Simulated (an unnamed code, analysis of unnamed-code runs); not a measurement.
# Migration in RbIO3 (R3m): H turning about O, charge +1

How high is the barrier when H changes place in RbIO3 (R3m)? The case: H turning about O, charge +1, in a cell of 60 host atoms with 1 H put in.

Program: the unnamed code. Level of theory: plane-wave PAW DFT, PBEsol; nudged elastic band between two relaxed defect structures at fixed charge in a uniform background. Results are calculated unless marked as measured.

### 1. Set-up

The cell holds 61 atoms: 12 Rb, 12 I, 36 O and 1 H. Cell: a = 10.058 Å, b = 10.058 Å, c = 12.619 Å, α = 71.7°, β = 71.7°, γ = 65.8°. It derives from RbIO3 (space group R3m). Nearest the centre at fractional (0.479, 0.413, 0.727): H61 at 0.49 Å, O59 at 0.89 Å, I41 at 1.13 Å, O53 at 2.07 Å, O44 at 2.07 Å, Rb31 at 3.04 Å, O47 at 3.16 Å, O54 at 3.16 Å. The cell carries charge +1.

The cell's shortest repeat is 10.1 Å.

### 2. Relaxation of the start point, charge +1

A barrier is counted from a minimum, so both ends are relaxed first. Small random displacements break the symmetry of the ideal sites, so that the defect can distort if it gains by it. The charge of +1 is set by the electron count, and a uniform background keeps the cell neutral.

Input file qp1.start/input.yaml:

```yaml
crystal:
  lattice:
    - [-3.15487098, 5.46439688, 7.83266062]
    - [6.30974197, 5.0e-08, 7.83266065]
    - [6.30974197, 10.92879367, -7.0e-08]
  atoms:
    - { symbol: Rb, position: [0.25717689, 0.25717689, 0.37141155] }
    - { symbol: Rb, position: [0.25717689, 0.59051023, 0.03807822] }
    - { symbol: Rb, position: [0.25717689, 0.92384356, 0.20474489] }
    - { symbol: Rb, position: [0.75717689, 0.09051023, 0.28807822] }
    - { symbol: Rb, position: [0.75717689, 0.42384356, 0.45474489] }
    - { symbol: Rb, position: [0.75717689, 0.75717689, 0.12141155] }
    - { symbol: I, position: [0.00137514, 0.00137514, 0.49931243] }
    - { symbol: I, position: [0.00137514, 0.33470847, 0.1659791] }
    - { symbol: I, position: [0.00137514, 0.6680418, 0.33264576] }
    - { symbol: I, position: [0.50137514, 0.1680418, 0.08264576] }
    - { symbol: I, position: [0.50137514, 0.50137514, 0.24931243] }
    - { symbol: I, position: [0.50137514, 0.83470847, 0.4159791] }
    - { symbol: O, position: [0.29807867, 0.26011997, 0.11045034] }
    - { symbol: O, position: [0.29807867, 0.59345331, 0.27711701] }
    - { symbol: O, position: [0.29807867, 0.92678664, 0.44378367] }
    - { symbol: O, position: [0.79807867, 0.09345331, 0.02711701] }
    - { symbol: O, position: [0.79807867, 0.42678664, 0.19378367] }
    - { symbol: O, position: [0.79807867, 0.76011997, 0.36045034] }
    - { symbol: O, position: [0.01960965, 0.20525566, 0.30454916] }
    - { symbol: O, position: [0.01960965, 0.538589, 0.47121583] }
    - { symbol: O, position: [0.01960965, 0.87192233, 0.13788249] }
    - { symbol: O, position: [0.51960965, 0.038589, 0.22121583] }
    - { symbol: O, position: [0.51960965, 0.37192233, 0.38788249] }
    - { symbol: O, position: [0.51960965, 0.70525566, 0.05454916] }
    - { symbol: O, position: [0.01960965, 0.20525566, 0.08301818] }
    - { symbol: O, position: [0.01960965, 0.538589, 0.24968485] }
    - { symbol: O, position: [0.01960965, 0.87192233, 0.41635152] }
    - { symbol: O, position: [0.51960965, 0.038589, -0.00031515] }
    - { symbol: O, position: [0.51960965, 0.37192233, 0.16635152] }
    - { symbol: O, position: [0.51960965, 0.70525566, 0.33301818] }
    - { symbol: Rb, position: [0.25717689, 0.25717689, 0.87141155] }
    - { symbol: Rb, position: [0.25717689, 0.59051023, 0.53807822] }
    - { symbol: Rb, position: [0.25717689, 0.92384356, 0.70474489] }
    - { symbol: Rb, position: [0.75717689, 0.09051023, 0.78807822] }
    - { symbol: Rb, position: [0.75717689, 0.42384356, 0.95474489] }
    - { symbol: Rb, position: [0.75717689, 0.75717689, 0.62141155] }
    - { symbol: I, position: [0.00137514, 0.00137514, 0.99931243] }
    - { symbol: I, position: [0.00137514, 0.33470847, 0.6659791] }
    - { symbol: I, position: [0.00137514, 0.6680418, 0.83264576] }
    - { symbol: I, position: [0.50137514, 0.1680418, 0.58264576] }
    - { symbol: I, position: [0.50137514, 0.50137514, 0.74931243] }
    - { symbol: I, position: [0.50137514, 0.83470847, 0.9159791] }
    - { symbol: O, position: [0.29807867, 0.26011997, 0.61045034] }
    - { symbol: O, position: [0.29807867, 0.59345331, 0.77711701] }
    - { symbol: O, position: [0.29807867, 0.92678664, 0.94378367] }
    - { symbol: O, position: [0.79807867, 0.09345331, 0.52711701] }
    - { symbol: O, position: [0.79807867, 0.42678664, 0.69378367] }
    - { symbol: O, position: [0.79807867, 0.76011997, 0.86045034] }
    - { symbol: O, position: [0.01960965, 0.20525566, 0.80454916] }
    - { symbol: O, position: [0.01960965, 0.538589, 0.97121583] }
    - { symbol: O, position: [0.01960965, 0.87192233, 0.63788249] }
    - { symbol: O, position: [0.51960965, 0.038589, 0.72121583] }
    - { symbol: O, position: [0.51960965, 0.37192233, 0.88788249] }
    - { symbol: O, position: [0.51960965, 0.70525566, 0.55454916] }
    - { symbol: O, position: [0.01960965, 0.20525566, 0.58301818] }
    - { symbol: O, position: [0.01960965, 0.538589, 0.74968485] }
    - { symbol: O, position: [0.01960965, 0.87192233, 0.91635152] }
    - { symbol: O, position: [0.51960965, 0.038589, 0.49968485] }
    - { symbol: O, position: [0.51960965, 0.37192233, 0.66635152] }
    - { symbol: O, position: [0.51960965, 0.70525566, 0.83301818] }
    - { symbol: H, position: [0.439841, 0.451828, 0.707648] }
total_charge: 1
basis:
  ecutwfc: 420
  xc_grid: 2
hamiltonian:
  xc: pbesol
kpoints:
  mp_grid: { grid: [1, 1, 1], shift: [0.25, 0.25, 0.25] }
scf:
  occupations: { method: fixed }
  max_iter: 150
output:
  forces: true
relax:
  f_tol: 0.02
  max_steps: 70
  random_displacement: { amplitude: 0.03, seed: 5512 }
```

Run with:

```
> dft run input.yaml --threads 32 --pin off --max-ram 84787MiB --backend cuda --events-out ev --progress --plain --runs-dir out --max-vram 78GiB
```

The program printed:

```text
[... repeated set-up lines and file paths are left out, and long positions are rounded to six places ...]
[...]
Engine: dft, aarch64-unknown-linux-gnu
[...]
Pseudopotential: Rb, paw, valence charge 9, recommended cutoff 420 eV (normal), Rb.paw
Pseudopotential: I, paw, valence charge 17, recommended cutoff 420 eV (normal), I.paw
Pseudopotential: O, paw, valence charge 6, recommended cutoff 420 eV (normal), O.paw
Pseudopotential: H, paw, valence charge 1, recommended cutoff 420 eV (normal), H.paw
Functional definition: PBEsol
[...]
Crystal: 61 atoms, lattice volume = 1080.247 Å³
Basis set: ecut = 420 eV, 21113 PW (Γ), exchange–correlation on 144×144×180 points (8 copies of the dense FFT grid, shifted against one another)
[...]
SCF 1 converged in 8 iterations: F = -147964.163594 eV  dr2 = 8.36e-6
[...]
relax step   1: F+E_penalty+E_count = -147964.16359421 eV  Δ(F+E_penalty+E_count) = +0.000e0 eV  max|allowed force component| = 2.082e1 eV/Å  Δτ_max = 0.0000 Å  (8 SCF iters, dr2 threshold 1.00e-5 eV, [...]
[... the SCF cycles and remarks between the steps are left out from here to the last step ...]
relax step   8: F+E_penalty+E_count = -147972.70137665 eV  Δ(F+E_penalty+E_count) = +2.237e-2 eV  max|allowed force component| = 7.523e-1 eV/Å  Δτ_max = 0.2000 Å  (6 SCF iters, dr2 threshold 1.00e-4 e [...]
relax step  11: F+E_penalty+E_count = -147972.77396319 eV  Δ(F+E_penalty+E_count) = -4.770e-3 eV  max|allowed force component| = 6.205e-2 eV/Å  Δτ_max = 0.0536 Å  (7 SCF iters, dr2 threshold 1.84e-6 e [...]
[...]
relax step  14: F+E_penalty+E_count = -147972.77882061 eV  Δ(F+E_penalty+E_count) = -7.930e-4 eV  max|allowed force component| = 5.611e-2 eV/Å  Δτ_max = 0.0153 Å  (7 SCF iters, dr2 threshold 5.15e-7 e [...]
[...]
SCF 16 converged in 7 iterations: F = -147972.779418 eV  dr2 = 7.48e-8
[...]
```

The job ended after 12 s (1 × NVIDIA GB200 with 32 threads of Arm Neoverse V2, shared host; peak memory 1.5 GiB).

Step by step:

| step | energy less that of the first step (eV) | largest force component (eV/Å) |
| --- | --- | --- |
| 1 | 0.0000 | 20.8241 |
| 2 | -5.8552 | 6.1441 |
| 3 | -7.9086 | 1.7396 |
| 4 | -8.2587 | 1.5650 |
| 5 | -8.4421 | 0.6656 |
| 6 | -8.5392 | 0.5170 |
| 7 | -8.5602 | 0.4206 |
| 8 | -8.5378 | 0.7523 |
| 9 | -8.5989 | 0.3295 |
| 10 | -8.6056 | 0.1190 |
| 11 | -8.6104 | 0.0620 |
| 12 | -8.6129 | 0.1029 |
| 13 | -8.6144 | 0.0483 |
| 14 | -8.6152 | 0.0561 |
| 15 | -8.6157 | 0.0252 |
| 16 | -8.6158 | 0.0151 |

Relaxation step 8 was tried and not accepted.

The atoms that moved most (Å, from the sites as typed, ahead of the random displacement, the mean shift of all atoms taken out):

| atom | dx | dy | dz | length |
| --- | --- | --- | --- | --- |
| H61 | -0.532 | -0.444 | -0.692 | 0.979 |
| O43 | 0.241 | 0.320 | 0.346 | 0.529 |
| O58 | 0.269 | -0.156 | -0.198 | 0.369 |
| I41 | 0.168 | 0.113 | 0.232 | 0.307 |
| O53 | 0.096 | 0.060 | 0.180 | 0.212 |
| Rb32 | 0.075 | -0.179 | 0.073 | 0.207 |
| Rb31 | 0.071 | 0.076 | -0.131 | 0.167 |
| O44 | 0.044 | 0.057 | 0.140 | 0.157 |

Neighbours of H61 at the end:

| atom | distance (Å) |
| --- | --- |
| O59 | 0.994 |
| O43 | 1.998 |
| I41 | 2.491 |
| O44 | 2.544 |
| I40 | 2.571 |
| Rb32 | 2.800 |
| Rb31 | 2.902 |
| O53 | 3.201 |
| O52 | 3.206 |

Numbers from this step:

| Quantity | Value |
| --- | --- |
| free energy | -147972.7794 eV |
| r.m.s. move of the farther half of the atoms | 0.07745 Å |
| largest move from the ideal geometry of this structure, a common shift of the far atoms taken out | 0.9705 Å |

The relaxation gained 8.616 eV and ended with a largest force component of 0.015 eV/Å.

### 3. Relaxation of the end point, charge +1

The end point is relaxed in the same cell and settings, so that the two energies compare. Atoms more than 3.2 Å from the middle of the hop start where the first relaxation left them, the nearer ones on or close to their ideal places, with small random displacements.

Input file qp1.end/input.yaml:

```yaml
crystal:
  lattice:
    - [-3.15487098, 5.46439688, 7.83266062]
    - [6.30974197, 5.0e-08, 7.83266065]
    - [6.30974197, 10.92879367, -7.0e-08]
  atoms:
    - { symbol: Rb, position: [0.25724796, 0.25976542, 0.36687865] }
    - { symbol: Rb, position: [0.25408629, 0.59016089, 0.04396434] }
[... 28 atom lines left out ...]
    - { symbol: Rb, position: [0.25717689, 0.25717689, 0.87141155] }
    - { symbol: Rb, position: [0.24967352, 0.60970312, 0.52625962] }
[... 1 atom line left out ...]
    - { symbol: Rb, position: [0.76383316, 0.08931734, 0.78796118] }
[... 5 atom lines left out ...]
    - { symbol: I, position: [0.50959304, 0.16528229, 0.58116957] }
    - { symbol: I, position: [0.50137514, 0.50137514, 0.74931243] }
[... 1 atom line left out ...]
    - { symbol: O, position: [0.31765087, 0.28709677, 0.63067789] }
    - { symbol: O, position: [0.29807867, 0.59345331, 0.77711701] }
[... 2 atom lines left out ...]
    - { symbol: O, position: [0.79807867, 0.42678664, 0.69378367] }
[... 5 atom lines left out ...]
    - { symbol: O, position: [0.51960965, 0.37192233, 0.88788249] }
    - { symbol: O, position: [0.51960965, 0.70525566, 0.55454916] }
[... 4 atom lines left out ...]
    - { symbol: O, position: [0.51960965, 0.37192233, 0.66635152] }
[... 1 atom line left out ...]
    - { symbol: H, position: [0.518266, 0.373403, 0.746861] }
total_charge: 1
basis:
  ecutwfc: 420
  xc_grid: 2
hamiltonian:
  xc: pbesol
kpoints:
  mp_grid: { grid: [1, 1, 1], shift: [0.25, 0.25, 0.25] }
scf:
  occupations: { method: fixed }
  max_iter: 150
output:
  forces: true
relax:
  f_tol: 0.02
  max_steps: 70
  random_displacement: { amplitude: 0.01, seed: 5512 }
```

The program printed:

```text
[...]
Crystal: 61 atoms, lattice volume = 1080.247 Å³
Basis set: ecut = 420 eV, 21113 PW (Γ), exchange–correlation on 144×144×180 points (8 copies of the dense FFT grid, shifted against one another)
[...]
SCF 1 converged in 8 iterations: F = -147964.471656 eV  dr2 = 5.52e-6
[...]
relax step   1: F+E_penalty+E_count = -147964.47165573 eV  Δ(F+E_penalty+E_count) = +0.000e0 eV  max|allowed force component| = 2.213e1 eV/Å  Δτ_max = 0.0000 Å  (8 SCF iters, dr2 threshold 1.00e-5 eV, [...]
[...]
relax step   8: F+E_penalty+E_count = -147972.63173367 eV  Δ(F+E_penalty+E_count) = +6.902e-2 eV  max|allowed force component| = 1.411e0 eV/Å  Δτ_max = 0.2000 Å  (7 SCF iters, dr2 threshold 1.00e-4 eV [...]
[...]
relax step  17: F+E_penalty+E_count = -147972.77853116 eV  Δ(F+E_penalty+E_count) = -1.123e-4 eV  max|allowed force component| = 1.036e-2 eV/Å  Δτ_max = 0.0080 Å  (7 SCF iters, accepted)
[...]
```

Wall time 12 s (1 × NVIDIA GB200 with 32 threads); peak memory 1.4 GiB; 48 s of CPU time.

The steps of the relaxation:

| step | energy less that of the first step (eV) | largest force component (eV/Å) |
| --- | --- | --- |
| 1 | 0.0000 | 22.1328 |
| 2 | -5.4855 | 6.2034 |
| 3 | -7.5227 | 2.1378 |
| 4 | -7.8335 | 1.0268 |
| 5 | -8.0199 | 1.1141 |
| 6 | -8.2041 | 0.8027 |
| 7 | -8.2291 | 0.8831 |
| 8 | -8.1601 | 1.4109 |
| 9 | -8.2790 | 0.8325 |
| 10 | -8.3003 | 0.0495 |
| 11 | -8.3003 | 0.0458 |
| 12 | -8.3020 | 0.0528 |
| 13 | -8.3049 | 0.0549 |
| 14 | -8.3059 | 0.0510 |
| 15 | -8.3065 | 0.0299 |
| 16 | -8.3068 | 0.0236 |
| 17 | -8.3069 | 0.0104 |

Relaxation step 8 was tried and not accepted.

The atoms that moved most (Å, from the sites as typed, ahead of the random displacement):

| atom | dx | dy | dz | length |
| --- | --- | --- | --- | --- |
| H61 | -0.631 | -0.211 | -0.656 | 0.935 |
| O43 | -0.288 | -0.424 | -0.349 | 0.620 |
| O52 | 0.468 | 0.019 | 0.290 | 0.551 |
| O58 | -0.284 | 0.416 | 0.038 | 0.505 |
| I41 | 0.195 | 0.089 | 0.268 | 0.343 |
| O44 | 0.118 | 0.078 | 0.209 | 0.252 |
| O53 | 0.083 | 0.025 | 0.191 | 0.210 |
| Rb34 | -0.083 | 0.122 | 0.062 | 0.160 |

Neighbours of H61 at the end:

| atom | distance (Å) |
| --- | --- |
| O59 | 0.991 |
| O52 | 2.077 |
| I41 | 2.484 |
| O53 | 2.536 |
| I40 | 2.614 |
| Rb34 | 2.790 |
| Rb31 | 2.902 |
| O44 | 3.198 |
| O43 | 3.241 |

Read from the output:

```yaml
free_energy: -147972.7785 eV
r_m_s_move_of_the_farther_half_of_the_atoms: 0.06565 Å
largest_move_from_the_ideal_geometry_of_this_structure_a_common_shift_of_the_far_atoms_taken_out: 0.9347 Å
```

The relaxation gained 8.307 eV and ended with a largest force component of 0.010 eV/Å. The end lies within 1 meV of the start.

[end of part 1 of 3]

[Logs are printed without paths, hosts, clocks, repeated set-up lines and the standing remarks that a program may print on its own settings, such as how far it seeks lower states.]

[Hosts, paths, dates, database ids (printed as entryN), source tags and the programs' standing remarks are cut or masked in the printed files.]
